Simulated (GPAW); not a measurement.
Consider Cs2O (R-3m).

```cif
data_structure
_symmetry_space_group_name_H-M 'P 1'
_symmetry_Int_Tables_number 1
_cell_length_a 6.7902
_cell_length_b 6.7902
_cell_length_c 6.7902
_cell_angle_alpha 36.528
_cell_angle_beta 36.528
_cell_angle_gamma 36.528
_cell_volume 99.30
loop_
_atom_site_label
_atom_site_type_symbol
_atom_site_fract_x
_atom_site_fract_y
_atom_site_fract_z
_atom_site_occupancy
Cs1 Cs 0.74400 0.74400 0.74400 1
Cs2 Cs 0.25600 0.25600 0.25600 1
O3 O 0.00000 0.00000 0.00000 1
```

Absorber: atom 3, with 6 Cs at 2.86 Å (octahedral, site symmetry -3m). Method: GPAW, LDA, full core hole (charged cell), 9-atom cell with 6.8 Å between holes, 3×3×3 k points, dipole transitions, Gaussian full width 0.9 eV up to 4 eV, rising linearly to 3.5 eV at 25 eV.

Question: Predict the near-edge structure at the O K edge.

Main maxima up to 24 eV above the zero (height): 2.2 eV (1.03), 4.2 eV (1.25), 6.5 eV (1.90), 10.4 eV (1.15), 14.2 eV (1.10) and 18.2 eV (1.05). A K edge sees empty p states on the absorber. The total-energy difference plus the lowest empty eigenvalue puts the zero at 531.44 eV. One term is added: -8.83 eV, since the hole is spin-paired here and a spin-polarised one costs that much less in the free atom (computed apart). The photon energy is then 522.61 eV. The functional and the charged cell's background leave an error in such absolute values: in the free atom LDA prices this hole 4.1 eV below PBE (computed apart), and PBE is itself good to a few eV.

The O K spectrum (energy from the lowest empty level; intensity scaled to a mean of 1 over the first 20 eV; polarised curves are means over the symmetry-equivalent atoms):

| E (eV) | isotropic | ε ⊥ c | ε ∥ c |
| --- | --- | --- | --- |
| -2.0 | 0.00 | 0.00 | 0.00 |
| -1.0 | 0.00 | 0.00 | 0.00 |
| 0.0 | 0.01 | 0.01 | 0.00 |
| 1.0 | 0.31 | 0.35 | 0.21 |
| 2.0 | 0.98 | 0.87 | 1.22 |
| 3.0 | 0.64 | 0.46 | 1.01 |
| 4.0 | 1.19 | 1.35 | 0.86 |
| 5.0 | 1.11 | 1.11 | 1.12 |
| 6.0 | 1.73 | 1.65 | 1.87 |
| 7.0 | 1.70 | 1.75 | 1.59 |
| 8.0 | 0.90 | 0.94 | 0.83 |
| 9.0 | 0.69 | 0.73 | 0.60 |
| 10.0 | 1.09 | 1.11 | 1.05 |
| 11.0 | 1.08 | 1.08 | 1.08 |
| 12.0 | 0.93 | 1.01 | 0.78 |
| 13.0 | 1.03 | 1.10 | 0.90 |
| 14.0 | 1.09 | 1.06 | 1.17 |
| 15.0 | 1.05 | 0.97 | 1.20 |
| 16.0 | 0.93 | 0.91 | 0.97 |
| 17.0 | 0.97 | 1.01 | 0.90 |
| 18.0 | 1.05 | 1.10 | 0.96 |
| 19.0 | 1.01 | 1.03 | 0.97 |
| 20.0 | 0.90 | 0.87 | 0.95 |
| 21.0 | 0.82 | 0.78 | 0.90 |
| 22.0 | 0.85 | 0.82 | 0.90 |
| 23.0 | 0.91 | 0.90 | 0.92 |
| 24.0 | 0.90 | 0.91 | 0.88 |
| 25.0 | 0.83 | 0.84 | 0.81 |
| 26.0 | 0.77 | 0.75 | 0.80 |
| 27.0 | 0.77 | 0.73 | 0.85 |
| 28.0 | 0.83 | 0.80 | 0.90 |
| 29.0 | 0.90 | 0.90 | 0.92 |
| 30.0 | 0.91 | 0.93 | 0.87 |
| 31.0 | 0.86 | 0.88 | 0.80 |

The mesh is coarse (0.35 Å⁻¹ between points), so small maxima may be mesh ripples. The structure is a published determination, not relaxed.

What the underlying runs cost (GPAW, LDA, Cs2O, cutoff 500 eV), all on 4 MPI ranks of Arm Neoverse V2, shared host:

| run | atoms | k-mesh | spectrum's k-mesh | empty bands | core hole | wall time |
| --- | --- | --- | --- | --- | --- | --- |
| SCF | 3 | 7×7×7 | – | – | – | 43 s |
| core-level spectrum | 9 | 2×2×2 | 3×3×3 | 180 | FCH | 2.7 min |

[Banner, clock and machine lines of the logs are left out without a mark of their own.]

[Logs are printed without paths, hosts, clocks, repeated set-up lines and the standing remarks that a program may print on its own settings, such as how far it seeks lower states.]

[Hosts, paths, dates, database ids (printed as entryN), source tags and the programs' standing remarks are cut or masked in the printed files.]

[Lists of maxima count a maximum above −3 eV only where it reaches 4 % of the highest in the window and stands out from its surroundings by 2 % of it (1.5 % where it reaches 55 %); shoulders and weaker maxima are passed over, and of the rest the first, up to two pre-edge ones and the few strongest are named.]
